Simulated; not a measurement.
# The false plateau in GW convergence: HfSiO4 (Hafnon)

Wanted: the G0W0 gap of HfSiO4 (Hafnon) over a grid of bands and cutoffs.

Main program and level: unnamed code; G0W0 on PBE, plane waves, PAW; PAW set soft_1.

## (1) Starting point

Symmetry: I4_1/amd, No. 141, tetragonal system. The conventional cell has a = 6.572 Å, b = 6.572 Å, c = 5.963 Å, α = 90.00°, β = 90.00°, γ = 90.00°. Nearest to Hf lie 8 O at 2.11 to 2.26 Å. Nearest to Si lie 4 O at 1.62 Å. Nearest to O lie 1 Si at 1.62 Å and 2 Hf at 2.11 to 2.26 Å. Farther neighbours and most contacts between anions are not listed.

The cell and positions come from the Crystallography Open Database and are kept as given unless a step says otherwise. Spin-orbit coupling is left out unless a step names it.

## (2) 103 empty bands, screening to 50 eV

G0W0 replaces the xc potential by the self-energy, built once from these orbitals. Only a window of levels is corrected, while the sums run over the empty bands that the input names. This step takes PAW set soft_1 files.

The input, input.yaml:

```yaml
crystal:
  lattice:
    - [-3.28625, 3.28625, 2.9816]
    - [3.28625, -3.28625, 2.9816]
    - [3.28625, 3.28625, -2.9816]
  atoms:
    - { symbol: Hf, position: [0.75, 0.25, 0.5] }
    - { symbol: Hf, position: [0.0, 0.0, 0.0] }
    - { symbol: Si, position: [0.25, 0.75, 0.5] }
    - { symbol: Si, position: [0.5, 0.5, 0.0] }
    - { symbol: O, position: [0.1353, 0.3198, 0.8155] }
    - { symbol: O, position: [0.0698, 0.7543, 0.6845] }
    - { symbol: O, position: [0.5043, 0.3198, 0.1845] }
    - { symbol: O, position: [0.0698, 0.3853, 0.3155] }
    - { symbol: O, position: [0.6147, 0.9302, 0.6845] }
    - { symbol: O, position: [0.6802, 0.8647, 0.1845] }
    - { symbol: O, position: [0.2457, 0.9302, 0.3155] }
    - { symbol: O, position: [0.6802, 0.4957, 0.8155] }
kpoints:
  mp_grid: { grid: [4, 4, 4] }
hamiltonian:
  xc: pbe
  pseudopotentials: { kind: paw, paw: { folder: soft_1 } }
scf:
  occupations: { method: fixed }
gw:
  n_empty_bands: 103
  ecut_chi: 50
  qp_bands: [v4, c4]
  qp_kpoints: band_edges
  screening: { model: contour_deformation }
```

Started as:

```sh
$ dft run input.yaml --threads 3 --pin off --max-ram 92160MiB --backend cuda --events-out ev --progress --plain --runs-dir out --devices 1 --max-vram 13GiB
```

Numbers of over 12 decimals in the logs are rounded to 6 here.

What it wrote:

```text
GPUs: using 1 of 1 available (devices: 1).
Engine: dft, x86_64-unknown-linux-gnu
Pseudopotentials: kind: paw
Pseudopotential: Hf, paw, valence charge 26, recommended cutoff 420 eV (normal), soft_1/Hf.paw
Pseudopotential: Si, paw, valence charge 4, recommended cutoff 420 eV (normal), soft_1/Si.paw
Pseudopotential: O, paw, valence charge 6, recommended cutoff 420 eV (normal), soft_1/O.paw
Functional definition: PBE
  parameter kappa = 0.804
  parameter beta = 0.066725
  exchange = pbe_x(kappa = kappa, mu = beta*pi^2/3)
  correlation = pbe_c(beta = beta)
device memory: the entry about to start is reckoned to put 3.3 GiB on a device that reports 43.2 GiB free (of which the cap on the GPU budget leaves the run 13.0 GiB)
GPU FFT provider: cuFFT
GPU libraries: cuBLAS 13.8.2, cuFFT 12.4.0, cuSOLVER 12.3.4
Crystal: 12 atoms, lattice volume = 128.798 Å³
Basis set: ecut = 420 eV, 2513 PW (Γ)
Bands: 66, of which v1, the nominal top of the filled ones, is band 54 counted from 1 (53 counted from 0)
Symmetry: 16 space group operations
Space group: I41/amd (ITA 141), of the structure as read, at distance tolerance 5.1e-5 Å
k-points: 13 of 64
Non-local potential: Hf, projectors of the file, l = 0: 3, l = 1: 2, l = 2: 2, l = 3: 3
Non-local potential: Si, projectors of the file, l = 0: 2, l = 1: 2, l = 2: 1
Non-local potential: O, projectors of the file, l = 0: 2, l = 1: 2, l = 2: 1
PAW form: soft (Blöchl's): semilocal exchange-correlation on the pseudo side does not see the compensation charge
PAW one-centre angular grid: Hf, 590 points (default); XC on 64 Gauss nodes
PAW one-centre angular grid: Si, 110 points (default); XC on 64 Gauss nodes
PAW one-centre angular grid: O, 110 points (default); XC on 64 Gauss nodes
Initial density: superposition of atomic densities (chi_scale 0.1, normalization cell, long waves kept (reshape's long-wave potential 0.03 eV rms))
Initial wavefunctions: pseudopotential atomic-orbital guess
GPU buffer pool allocated for 64000 grid points (all kernels)
GPU transforms: local potential and band sums: pruned to the plane-wave sphere, on 40×40×40
Functional: x = pbe(κ = 0.804, μ = 0.219515), c = pbe(β = 0.066725)
SCF iter   1: F=—  HF=-37280.946679 eV  |F-HF|=—  |Δ(HF+E_count)|=         —  Δρ=1.11e-1  dr2=2.33e1  ethr=3.10e-3  ⟨swp⟩=5.0  Hψ=3021  notcnv=0  defer=119
preconditioner: auto → Resta (q_TF=auto, 2.649 Å⁻¹)  ε∞=4.8  [insulator: Δε(μ)=3.444 eV  Ē_g=16.031 eV  n_scr=42 (ndim 8)  ℏωp=31.4 eV  f_vac=0.000  ε∞_Penn≈4.8]
SCF iter   2: F=—  HF=-37274.931844 eV  |F-HF|=—  |Δ(HF+E_count)|=    6.01e0  Δρ=5.10e-2  dr2=4.51e0  ethr=3.10e-3  ⟨swp⟩=3.0  Hψ=1817  notcnv=0  defer=123
SCF iter   3: F=—  HF=-37273.696013 eV  |F-HF|=—  |Δ(HF+E_count)|=    1.24e0  Δρ=2.44e-2  dr2=6.97e-1  ethr=3.10e-3  ⟨swp⟩=2.5  Hψ=1447  notcnv=0  defer=119
SCF iter   4: F=—  HF=-37273.314254 eV  |F-HF|=—  |Δ(HF+E_count)|=   3.82e-1  Δρ=1.07e-2  dr2=9.70e-2  ethr=6.46e-4  ⟨swp⟩=2.9  Hψ=1648  notcnv=0  defer=123
SCF iter   5: F=—  HF=-37273.373200 eV  |F-HF|=—  |Δ(HF+E_count)|=   5.89e-2  Δρ=2.68e-3  dr2=1.02e-2  ethr=8.98e-5  ⟨swp⟩=2.0  Hψ=1651  notcnv=0  defer=130
SCF iter   6: F=—  HF=-37273.374869 eV  |F-HF|=—  |Δ(HF+E_count)|=   1.67e-3  Δρ=1.72e-3  dr2=2.32e-3  ethr=9.40e-6  ⟨swp⟩=2.2  Hψ=1463  notcnv=0  defer=130
SCF iter   7: F=—  HF=-37273.374455 eV  |F-HF|=—  |Δ(HF+E_count)|=   4.13e-4  Δρ=5.80e-4  dr2=4.53e-4  ethr=2.15e-6  ⟨swp⟩=2.0  Hψ=1501  notcnv=0  defer=130
SCF iter   8: F=—  HF=-37273.374933 eV  |F-HF|=—  |Δ(HF+E_count)|=   4.78e-4  Δρ=9.31e-5  dr2=1.17e-5  ethr=4.20e-7  ⟨swp⟩=2.0  Hψ=1506  notcnv=0  defer=116
SCF iter   9: F=—  HF=-37273.374948 eV  |F-HF|=—  |Δ(HF+E_count)|=   1.47e-5  Δρ=3.42e-5  dr2=1.51e-6  ethr=1.09e-8  ⟨swp⟩=2.0  Hψ=1534  notcnv=0  defer=65
SCF iter  10: F=-37273.374948 eV  HF=-37273.374948 eV  |F-HF|=8.11e-9  |Δ(HF+E_count)|=   5.87e-8  Δρ=3.50e-6  dr2=1.76e-8  ethr=9.26e-11  ⟨swp⟩=10.5  Hψ=4191  notcnv=0
[...]
G₀W₀ screening: q 1/13
[... further progress lines ...]
device memory: the entry about to start is reckoned to put 1.0 GiB on a device that reports 45.6 GiB free (of which the cap on the GPU budget leaves the run 13.0 GiB)
NSCF: frozen V_eff on 1 k-points
SCF converged after 10 iterations
Free energy (F): -37273.374948 eV
Harris-Foulkes:  -37273.374948 eV  (|F-HF|=8.11e-9)
Internal energy: -37273.374948 eV  (E = F + TS)
E sigma→0 (E₀):  -37273.374948 eV
Fermi energy:    9.442400 eV
--- Per-component energies (eV) ---
  E_band       = -274.576571
  E_kinetic    = 2265.707639
  E_local      = -18426.299312  (includes V_loc(G=0)·N_el)
  E_nonlocal   = 593.294804
  E_hartree    = 8558.108426
  E_xc         = -1223.114673
  E_vxc        = -1342.095228  (∫ρ·V_xc dr)
  E_paw        = -17729.666712  (= ΣΔE_a)
  E_vpaw       = -481.397773  (= ΣTr[D̂ρ^β])
  E_aug_tail   = 0.006530  (compensation charges beyond the density's cutoff)
  E_ewald      = -11311.411650
  E_smearing   = -0.000000  (= −TS)
  E_closure    = -0.000000  (closes the sum)
  Σ components = -37273.374948   (vs F -37273.374948, Δ=0.00e0)
--- Band table (eV; the first three rows and the last of 13) ---
  k-point 0: bands = [... 50 lower, 8.8815, 8.8815, 8.8968, 9.4424, 15.2888, 15.5598, 15.7007, 15.7424, ... 8 higher]
  k-point 1: bands = [... 50 lower, 8.6097, 8.7360, 8.8812, 9.2003, 15.0981, 15.1530, 15.6623, 15.7288, ... 8 higher]
  k-point 2: bands = [... 50 lower, 8.5345, 8.5345, 8.8578, 8.8578, 14.9145, 14.9145, 16.0285, 16.0285, ... 8 higher]
  k-point 12: bands = [... 50 lower, 8.3619, 8.3619, 8.5819, 8.5819, 15.7490, 15.7490, 16.1382, 16.1382, ... 8 higher]
--- G₀W₀: contour deformation, 5 samples at zero and on the imaginary axis and 2 off it, 64 q-points, 103 empty bands' worth ---
  eigenvalues of the whole cell's RPA ε∞ on this k-mesh (on a slab, of 1 + 4πα/V) = 3.7548, 3.7548, 3.9738; static W/v taken at q = 0 is 0.261279
  bands read: the sum over 157 bands ends inside a degenerate multiplet in 4 slots, whose members it reads at an even weight; the widest, k=2: bands 157 to 158 (counted from 1) at 1/2 each
  gw.qp_kpoints: band_edges: 12 of 13 stored k-points solved, in 1 pass; an edge of the gap read off the rows below is read off those points alone
    valence top: of the k-points left out ik 12 came nearest to being solved in a further pass, in band 54 (counted from 1, as in the quasiparticle table): it holds the edge there only if its correction is more favourable than any solved in that band by at least 0.785 eV; those differ by 0.175 eV
    conduction bottom: of the k-points left out ik 12 came nearest to being solved in a further pass, in band 57 (counted from 1, as in the quasiparticle table): it holds the edge there only if its correction is more favourable than any solved in that band by at least 0.783 eV; those differ by 0.702 eV
    ik  band        ε_KS         Σx   Σc(E_QP)       V_xc       Z   E_QP_lin       E_QP  E_QP is
     0    51      8.8815   -26.9861     4.8719   -21.5041  0.7942     8.2678     8.2714  root
     0    52      8.8815   -26.9861     4.8719   -21.5041  0.7942     8.2678     8.2714  root
     0    53      8.8968   -26.3592     5.0786   -20.5255  0.7853     8.1355     8.1418  root
     0    54      9.4424   -26.6162     5.0126   -20.9482  0.7888     8.7826     8.7870  root
     0    55     15.2888   -11.9095    -4.5389   -18.1549  0.8209    17.0260    16.9953  root
     0    56     15.5598   -12.2088    -4.2621   -18.1749  0.8196    17.2937    17.2638  root
     0    57     15.7007    -9.2791    -3.9492   -14.3323  0.8457    16.8131    16.8047  root
     0    58     15.7424   -12.6111    -4.3496   -18.6868  0.8274    17.4964    17.4684  root
     1    51      8.6097   -25.9743     4.8680   -20.4001  0.7886     7.8982     7.9035  root
     1    52      8.7360   -26.6458     4.8370   -21.1918  0.7928     8.1153     8.1190  root
     1    53      8.8812   -26.4360     5.0004   -20.7068  0.7875     8.1467     8.1524  root
     1    54      9.2003   -26.3665     5.0098   -20.6494  0.7879     8.4877     8.4930  root
     1    55     15.0981   -11.5275    -4.4145   -17.5820  0.8252    16.7645    16.7382  root
     1    56     15.1530   -11.1943    -4.1825   -16.9507  0.8276    16.7495    16.7268  root
[...]
11    54      8.6994   -26.2719     4.9369   -20.6064  0.7882     7.9651     7.9708  root
    11    55     15.3171   -11.9958    -4.1931   -17.8378  0.8232    16.9921    16.9659  root
    11    56     15.3171   -11.9958    -4.1931   -17.8378  0.8232    16.9921    16.9659  root
    11    57     16.1319   -12.3724    -4.4320   -18.5535  0.8255    17.9111    17.8809  root
    11    58     16.1319   -12.3724    -4.4320   -18.5535  0.8255    17.9111    17.8809  root
```

The job ended after 17 s (1 × NVIDIA H100 80GB HBM3 (shared by 6 runs) with 3 threads of AMD EPYC 7R13 (Zen 3), shared host; peak memory 1.2 GiB).

Numbers from this step:

```yaml
bands_summed: 157
rpa_eps_infinity_on_this_mesh_eigenvalues: 3.755, 3.755, 3.974
plane_waves_in_the_screening_matrix: 103
q_points_in_the_mesh: 64
g0w0_gap_on_the_mesh: 7.673 eV
k_of_the_valence_top: 0, 0, 0
k_of_the_conduction_bottom: 0, 0, -0.5
starting_gap_on_the_mesh: 5.472 eV
z_at_the_valence_top: 0.7888
z_at_the_conduction_bottom: 0.8298
least_direct_g0w0_gap_on_the_computed_points: 8.018 eV
```

The gap on the mesh goes from 5.47 eV to 7.67 eV, a correction of +2.20 eV. Between the two edge states, bare exchange in place of the xc potential would open the gap by 11.43 eV, and correlation takes back 9.23 eV.

## (3) 537 empty bands, screening to 50 eV

input.yaml: that of step 2 with these lines changed.

```diff
@@ -26,3 +26,3 @@
 gw:
-  n_empty_bands: 103
+  n_empty_bands: 537
   ecut_chi: 50
```

What it wrote:

```text
GPUs: using 1 of 1 available (devices: 1).
[...]
GPU FFT provider: cuFFT
GPU libraries: cuBLAS 13.8.2, cuFFT 12.4.0, cuSOLVER 12.3.4
Crystal: 12 atoms, lattice volume = 128.798 Å³
Basis set: ecut = 420 eV, 2513 PW (Γ)
Bands: 66, of which v1, the nominal top of the filled ones, is band 54 counted from 1 (53 counted from 0)
Symmetry: 16 space group operations
[...]
k-points: 13 of 64
[...]
0    58     15.7424   -12.6111    -4.8638   -18.6868  0.8261    16.9673    16.9543  root
[...]
11    55     15.3171   -11.9958    -4.6789   -17.8378  0.8220    16.4925    16.4802  root
    11    56     15.3171   -11.9958    -4.6789   -17.8378  0.8220    16.4925    16.4802  root
    11    57     16.1319   -12.3724    -4.9452   -18.5535  0.8242    17.3820    17.3678  root
    11    58     16.1319   -12.3724    -4.9452   -18.5535  0.8242    17.3820    17.3678  root
[key lines of the parts left out:]
SCF converged after 10 iterations
Free energy (F): -37273.374948 eV
Fermi energy:    9.442400 eV
```

Wall time 36 s (1 × NVIDIA H100 80GB HBM3 (shared by 6 runs) with 3 threads); peak memory 1.7 GiB; 50 s of CPU time.

This step gave:

```yaml
bands_summed: 591
rpa_eps_infinity_on_this_mesh_eigenvalues: 3.765, 3.765, 3.983
plane_waves_in_the_screening_matrix: 103
g0w0_gap_on_the_mesh: 7.422 eV
k_of_the_valence_top: 0, 0, 0
k_of_the_conduction_bottom: 0, 0, -0.5
starting_gap_on_the_mesh: 5.472 eV
least_direct_g0w0_gap_on_the_computed_points: 7.871 eV
```

Against the run with 4×4×4 mesh, 103 empty bands, screening to 50 eV, PAW set soft_1 files, the gap moves by −0.25 eV.

## (4) 292 empty bands, screening to 100 eV

Bands and screening cutoff are moved together, since each hides the error of the other.

input.yaml: that of step 3 with these lines changed.

```diff
@@ -26,4 +26,4 @@
 gw:
-  n_empty_bands: 537
-  ecut_chi: 50
+  n_empty_bands: 292
+  ecut_chi: 100
   qp_bands: [v4, c4]
```

What it wrote:

```text
GPUs: using 1 of 1 available (devices: 1).
[...]
GPU FFT provider: cuFFT
GPU libraries: cuBLAS 13.8.2, cuFFT 12.4.0, cuSOLVER 12.3.4
Crystal: 12 atoms, lattice volume = 128.798 Å³
Basis set: ecut = 420 eV, 2513 PW (Γ)
Bands: 66, of which v1, the nominal top of the filled ones, is band 54 counted from 1 (53 counted from 0)
Symmetry: 16 space group operations
[...]
k-points: 13 of 64
[...]
0    58     15.7424   -12.6111    -4.7626   -18.6868  0.8207    17.0712    17.0554  root
[...]
11    55     15.3171   -11.9958    -4.6026   -17.8378  0.8164    16.5709    16.5565  root
    11    56     15.3171   -11.9958    -4.6026   -17.8378  0.8164    16.5709    16.5565  root
    11    57     16.1319   -12.3724    -4.8516   -18.5535  0.8189    17.4783    17.4615  root
    11    58     16.1319   -12.3724    -4.8516   -18.5535  0.8189    17.4783    17.4615  root
[key lines of the parts left out:]
SCF converged after 10 iterations
Free energy (F): -37273.374948 eV
Fermi energy:    9.442400 eV
```

Wall time 31 s (1 × NVIDIA H100 80GB HBM3 (shared by 6 runs) with 3 threads); peak memory 1.5 GiB; 42 s of CPU time.

The G0W0 gap on the mesh is 7.462 eV.

## (5) 1519 empty bands, screening to 100 eV

input.yaml: that of step 4 with these lines changed.

```diff
@@ -26,3 +26,3 @@
 gw:
-  n_empty_bands: 292
+  n_empty_bands: 1519
   ecut_chi: 100
```

What it wrote:

```text
GPUs: using 1 of 1 available (devices: 1).
[...]
GPU FFT provider: cuFFT
GPU libraries: cuBLAS 13.8.2, cuFFT 12.4.0, cuSOLVER 12.3.4
Crystal: 12 atoms, lattice volume = 128.798 Å³
Basis set: ecut = 420 eV, 2513 PW (Γ)
Bands: 66, of which v1, the nominal top of the filled ones, is band 54 counted from 1 (53 counted from 0)
Symmetry: 16 space group operations
[...]
k-points: 13 of 64
[...]
0    58     15.7424   -12.6111    -5.0222   -18.6868  0.8200    16.8057    16.7958  root
[...]
11    55     15.3171   -11.9958    -4.8413   -17.8378  0.8157    16.3270    16.3177  root
    11    56     15.3171   -11.9958    -4.8413   -17.8378  0.8157    16.3270    16.3177  root
    11    57     16.1319   -12.3724    -5.1088   -18.5535  0.8181    17.2149    17.2042  root
    11    58     16.1319   -12.3724    -5.1088   -18.5535  0.8181    17.2149    17.2042  root
[key lines of the parts left out:]
SCF converged after 10 iterations
Free energy (F): -37273.374948 eV
Fermi energy:    9.442400 eV
```

Run time: 2.2 min. Hardware: 1 × NVIDIA H100 80GB HBM3 (shared by 6 runs) with 3 threads; peak memory 3.7 GiB; 4.1 min of CPU time.

The G0W0 gap on the mesh is 7.401 eV.

## (6) 103 empty bands, screening to 150 eV

input.yaml: that of step 5 with these lines changed.

```diff
@@ -26,4 +26,4 @@
 gw:
-  n_empty_bands: 1519
-  ecut_chi: 100
+  n_empty_bands: 103
+  ecut_chi: 150
   qp_bands: [v4, c4]
```

What it wrote:

```text
GPUs: using 1 of 1 available (devices: 1).
[...]
GPU FFT provider: cuFFT
GPU libraries: cuBLAS 13.8.2, cuFFT 12.4.0, cuSOLVER 12.3.4
Crystal: 12 atoms, lattice volume = 128.798 Å³
Basis set: ecut = 420 eV, 2513 PW (Γ)
Bands: 66, of which v1, the nominal top of the filled ones, is band 54 counted from 1 (53 counted from 0)
Symmetry: 16 space group operations
[...]
k-points: 13 of 64
[...]
0    58     15.7424   -12.6111    -4.1724   -18.6868  0.8227    17.6809    17.6455  root
[...]
11    55     15.3171   -11.9958    -4.0431   -17.8378  0.8182    17.1485    17.1159  root
    11    56     15.3171   -11.9958    -4.0431   -17.8378  0.8182    17.1485    17.1159  root
    11    57     16.1319   -12.3724    -4.2687   -18.5535  0.8208    18.0817    18.0442  root
    11    58     16.1319   -12.3724    -4.2687   -18.5535  0.8208    18.0817    18.0442  root
[key lines of the parts left out:]
SCF converged after 10 iterations
Free energy (F): -37273.374948 eV
Fermi energy:    9.442400 eV
```

The job ended after 19 s (1 × NVIDIA H100 80GB HBM3 (shared by 6 runs) with 3 threads; peak memory 1.7 GiB; 25 s of CPU time).

The G0W0 gap on the mesh is 7.651 eV.

(Continued in part 2 of 2.)

[Paths, hosts, dates, memory and timing lines, banners, echoed tables and standing remarks are left out of the program output.]

[Logs are printed without paths, hosts, clocks, repeated set-up lines and the standing remarks that a program may print on its own settings, such as how far it seeks lower states.]

[Runs of the session that timed out or met a known fault of the program may be left out.]

[Cells called generated may have been cut or substituted from an entry of the Crystallography Open Database or the Materials Project.]

[Hosts, paths, dates, database ids (printed as entryN), source tags and the programs' standing remarks are cut or masked in the printed files.]
